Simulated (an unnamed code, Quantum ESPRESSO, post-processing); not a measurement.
# Au: work function by face, part 6 of 6

Wanted: work functions of Au face by face, under two functionals.

Quantum ESPRESSO 7.5; plane-wave DFT, PBE, GBRV ultrasoft pseudopotentials; geometry and cross-check by the unnamed code with PAW datasets.

So far. Step 11 (Potential by pp.x of (100)): On (100) the work function under LDA lies +0.42 eV from PBE's. Step 12 (Geometry from the unnamed code of (110)): The relaxation lowers the energy by 15 meV an atom. Held were the atoms numbered 3, 4 and 5; the forces quoted are those on the free ones.

### 15. Self-consistent run of (110), LDA

Level of this step: plane-wave DFT, LDA, GBRV ultrasoft pseudopotentials (Quantum ESPRESSO 7.5).

Contents of 110.lda.in:

```
&control
  prefix = '110.lda'
  outdir = './out'
  pseudo_dir = './pseudo'
  calculation = 'scf'
  tprnfor = .true.
/
&system
  ibrav = 0
  nat = 7
  ntyp = 1
  ecutwfc = 40
  ecutrho = 200
  occupations = 'smearing'
  smearing = 'mv'
  degauss = 0.02
/
&electrons
  conv_thr = 1e-07
  mixing_beta = 0.4
  electron_maxstep = 120
  mixing_mode = 'local-TF'
/
ATOMIC_SPECIES
  Au  196.9666  au_lda_v1.uspp.F.UPF
CELL_PARAMETERS angstrom
  4.08000000000000 0.00000000000000 0.00000000000000
  0.00000000000000 2.88499566720000 0.00000000000000
  0.00000000000000 0.00000000000000 24.65498700170000
ATOMIC_POSITIONS crystal
  Au  0.000000000000 -0.000000000000 0.321229130499
  Au  0.500000000000 0.500000000000 0.376123573777
  Au  0.000000000000 0.000000000000 0.441492654900
  Au  0.500000000000 0.500000000000 0.500000000000
  Au  0.000000000000 0.000000000000 0.558507345100
  Au  0.500000000000 0.500000000000 0.623876424811
  Au  -0.000000000000 0.000000000000 0.678770865242
K_POINTS automatic
  8 10 1 0 0 0
```

Run with:

```console
> OMP_NUM_THREADS=1 mpirun -n 4 pw.x -nk 4 -in 110.lda.in > 110.lda.out
```

Output:

```text
[banner, memory and clock lines left out]
Program PWSCF v.7.5 starts
[...]
Message from routine setup:
[...]
number of electrons       =        77.00
     number of Kohn-Sham states=           47
     kinetic-energy cutoff     =      40.0000  Ry
     charge density cutoff     =     200.0000  Ry
[...]
number of k points=    30  Marzari-Vanderbilt smearing, width (Ry)=  0.0200
[...]
Dense  grid:    93611 G-vectors     FFT dimensions: (  36,  25, 216)
[...]
negative rho (up, down):  7.019E-05 0.000E+00
     Starting wfcs are   63 randomized atomic wfcs
[...]
negative rho (up, down):  2.479E-03 0.000E+00
[...]
estimated scf accuracy    <       0.54922573 Ry
[...]
negative rho (up, down):  6.537E-03 0.000E+00
[...]
estimated scf accuracy    <       0.17233805 Ry
[...]
negative rho (up, down):  6.458E-03 0.000E+00
[...]
estimated scf accuracy    <       0.00384111 Ry
[...]
negative rho (up, down):  6.696E-03 0.000E+00
[...]
estimated scf accuracy    <       0.00170548 Ry
[...]
negative rho (up, down):  6.420E-03 0.000E+00
[...]
estimated scf accuracy    <       0.00051333 Ry
[...]
negative rho (up, down):  5.312E-03 0.000E+00
[...]
estimated scf accuracy    <       0.00030283 Ry
[...]
negative rho (up, down):  3.369E-03 0.000E+00
[...]
estimated scf accuracy    <       0.00008352 Ry
[...]
negative rho (up, down):  2.984E-03 0.000E+00
[...]
estimated scf accuracy    <       0.00028595 Ry
[...]
negative rho (up, down):  5.898E-04 0.000E+00
[...]
estimated scf accuracy    <       0.00012591 Ry
[...]
negative rho (up, down):  3.214E-04 0.000E+00
[...]
estimated scf accuracy    <       0.00002729 Ry
[...]
negative rho (up, down):  1.964E-04 0.000E+00
[...]
estimated scf accuracy    <       0.00001213 Ry
[...]
negative rho (up, down):  1.772E-04 0.000E+00
[...]
estimated scf accuracy    <       0.00000173 Ry
[...]
negative rho (up, down):  1.154E-04 0.000E+00
[...]
the Fermi energy is     3.0346 ev
!    total energy              =    -804.24393175 Ry
     estimated scf accuracy    <       0.00000007 Ry
     smearing contrib. (-TS)   =      -0.00158693 Ry
     internal energy E=F+TS    =    -804.24234482 Ry
[...]
one-electron contribution =   -4556.59626513 Ry
     hartree contribution      =    2340.55485566 Ry
     xc contribution           =    -434.31101405 Ry
     ewald contribution        =    1846.11007870 Ry
     convergence has been achieved in  13 iterations
     negative rho (up, down):  1.154E-04 0.000E+00
[...]
Total force =     0.048375     Total SCF correction =     0.000900
[...]
```

Read from the output:

- free energy: -10942.2961 eV
- Fermi energy: 3.035 eV

### 16. Electrostatic potential of (110)

Contents of 110.lda.pot.in:

```
&inputpp
  prefix = '110.lda'
  outdir = './out'
  filplot = '110.lda.pot.dat'
  plot_num = 11
/
```

Run with:

```console
> OMP_NUM_THREADS=1 mpirun -n 4 pp.x -in 110.lda.pot.in > 110.lda.pot.out
```

Numbers from this step:

- work function of the upper face: 5.364 eV
- slope of the potential above: 6.66e-5 eV/Å
- upper vacuum line continued to the top atoms, over the Fermi level: 5.364 eV
- work function of the lower face: 5.364 eV
- slope of the potential below: -4.43e-5 eV/Å
- lower vacuum line continued to the bottom atoms, over the Fermi level: 5.364 eV

On (110) the work function under LDA lies +0.41 eV from PBE's.

### 17. The series side by side

All levels:

```
     level  work function (eV)  unnamed, PBE (eV)
(111), PBE               5.332             5.305
(111), LDA               5.747                 -
(100), PBE               5.048             5.064
(100), LDA               5.472                 -
(110), PBE               4.958             4.962
(110), LDA               5.364                 -
```

### 18. The arithmetic

For (111) under PBE, on the run's own zero: φ = 9.659 − (4.327) = 5.332 eV.

### 19. Outcome

- work function of (111), PBE: 5.33 eV
- work function of (111), LDA: 5.75 eV
- work function of (100), PBE: 5.05 eV
- work function of (100), LDA: 5.47 eV
- work function of (110), PBE: 4.96 eV
- work function of (110), LDA: 5.36 eV

What this shows: Under PBE the work functions are 5.33 eV on (111), 5.05 eV on (100) and 4.96 eV on (110). In order of packing, from 7.21 to 11.77 Å² an atom, the faces are (111), (100) and (110). The work function falls in the same order, as Smoluchowski's picture of charge smoothing over rough faces expects. LDA lies +0.41 to +0.42 eV from PBE on the same atoms, nearly a rigid shift. The top two spacings change by +6.8 and +4.4 % on (111), +3.8 and +5.2 % on (100) and -6.2 and +11.7 % on (110). The unnamed code, with Fermi-Dirac smearing and its own datasets, agrees within 0.03 eV under PBE. The slabs are thin and unreconstructed, at the tabulated lattice constant; thickness and mesh leave some 0.05 to 0.1 eV open. Spin-orbit coupling is left out; depending on the atoms that carry the levels of interest, it can split and shift them by tenths of an eV to an eV or more.

Computed beside measured:

```
                                             quantity  measured              PBE              LDA
work function of (111) (reconstructs in reality) (eV)      5.33  5.33 (+0.00 eV)  5.75 (+0.42 eV)
work function of (100) (reconstructs in reality) (eV)      5.22  5.05 (-0.17 eV)  5.47 (+0.25 eV)
work function of (110) (reconstructs in reality) (eV)      5.16  4.96 (-0.20 eV)  5.36 (+0.20 eV)
```

Measured values from arxiv:1702.08515 (2017) and arxiv:1902.07811 (2019).

Verdict: The grades are ours: good and fair within 3 and 7 % for the work function of (111), 3 and 7 % for the work function of (100) and 3 and 7 % for the work function of (110). Other measurements of the same face can differ from the value quoted by 0.1 to 0.2 eV.

[Logs are printed without paths, hosts, clocks, repeated set-up lines and the standing remarks that a program may print on its own settings, such as how far it seeks lower states.]

[Hosts, paths, dates, database ids (printed as entryN), source tags and the programs' standing remarks are cut or masked in the printed files.]

[Maps of the electrostatic potential energy from the unnamed code leave out the sawtooth potential of an applied field or a dipole correction, so their vacuum need not be flat; planar profiles and work functions include it.]
